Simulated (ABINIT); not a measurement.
A series of runs on SiO2 (Stishovite).

```xyz
6
Lattice="4.1773 0.0000 0.0000 0.0000 4.1773 0.0000 0.0000 0.0000 2.6652" Properties=species:S:1:pos:R:3 pbc="T T T"
Si    0.0000    0.0000    0.0000
Si    2.0887    2.0887    1.3326
O     1.2778    1.2778    0.0000
O     0.8108    3.3665    1.3326
O     2.8995    2.8995    0.0000
O     3.3665    0.8108    1.3326
```

The cell and positions come from the Crystallography Open Database and are kept as given unless a step says otherwise.

One G0W0 run on PBE (4×4×4 mesh, 115 bands, screening to 130.6 eV, Godby-Needs plasmon pole) corrected all points of the mesh. The rows give the highest filled level at some of them and its correction, each set counted from its own valence top. Program: ABINIT 10.8.3.

| k point | PBE level (eV) | correction (eV) |
| --- | --- | --- |
| (0.000, 0.000, 0.500) | -2.667 | -0.452 |
| (0.500, 0.000, 0.500) | -1.749 | -0.302 |
| (0.500, 0.500, 0.500) | -1.547 | -0.263 |
| (0.500, 0.000, 0.000) | -1.065 | -0.140 |
| (0.000, 0.000, 0.250) | -0.7838 | -0.172 |
| Γ | 0 | 0.000 |

Question: Fit the values against the PBE level by a straight line and predict the withheld point, (0.250, 0.000, 0.500) (PBE level = -2.243). How good is the prediction?

Least squares: the means are x = -1.302 and y = -0.221 eV; Σ(x − x̄)(y − ȳ) = 0.6941 and Σ(x − x̄)² = 4.143, so the slope is 0.1675.

correction: -0.003 +0.1675 x eV, with an r.m.s. residual of 0.023 eV. It predicts -0.379 eV; the run gave -0.381 eV, a miss of −0.002 eV, 0 % of the range of the series. The miss is well under the scatter of the fit, which is partly luck.

A rigid shift has slope zero. Here the highest filled band is stretched by 16.8 %, and over these points the correction spans 0.45 eV.

Limits: not at the basis limit; coarse k mesh.

Wall times in the study that this comes from, which may hold more runs than are used here (ABINIT, PBE, SiO2, 6 atoms, cutoff 36 Ha), all on 8 MPI ranks of Arm Neoverse V1, shared host:

| run | k-mesh | bands | screening cutoff | frequencies | wall time |
| --- | --- | --- | --- | --- | --- |
| SCF | 6×6×8 | – | – | – | 23 s |
| states at fixed density | 4×4×4 | 123 | – | – | 86 s |
| screening | 4×4×4 | 115 | 4.8 Ha | plasmon pole | 49 s |
| G0W0 self-energy | 4×4×4 | 115 | 4.8 Ha | plasmon pole | 3.8 min |

Each time is that of one step. Some steps read the files of earlier runs, which need not all be listed here.

[Paths, hosts, dates, memory and timing lines, banners, echoed tables and standing remarks are left out of the program output.]

[Logs are printed without paths, hosts, clocks, repeated set-up lines and the standing remarks that a program may print on its own settings, such as how far it seeks lower states.]

[Runs of the session that timed out or met a known fault of the program may be left out.]

[Hosts, paths, dates, database ids (printed as entryN), source tags and the programs' standing remarks are cut or masked in the printed files.]

[G0W0 gaps are taken among the corrected bands and points alone; a level outside them can change the order at an edge.]

[Where the unnamed code stands beside ABINIT at settings called matched, ABINIT's density can come from a denser mesh and the files from another edition; pairs whose starting gaps differed by over 0.03 eV were left out, so agreement reads better than it is.]
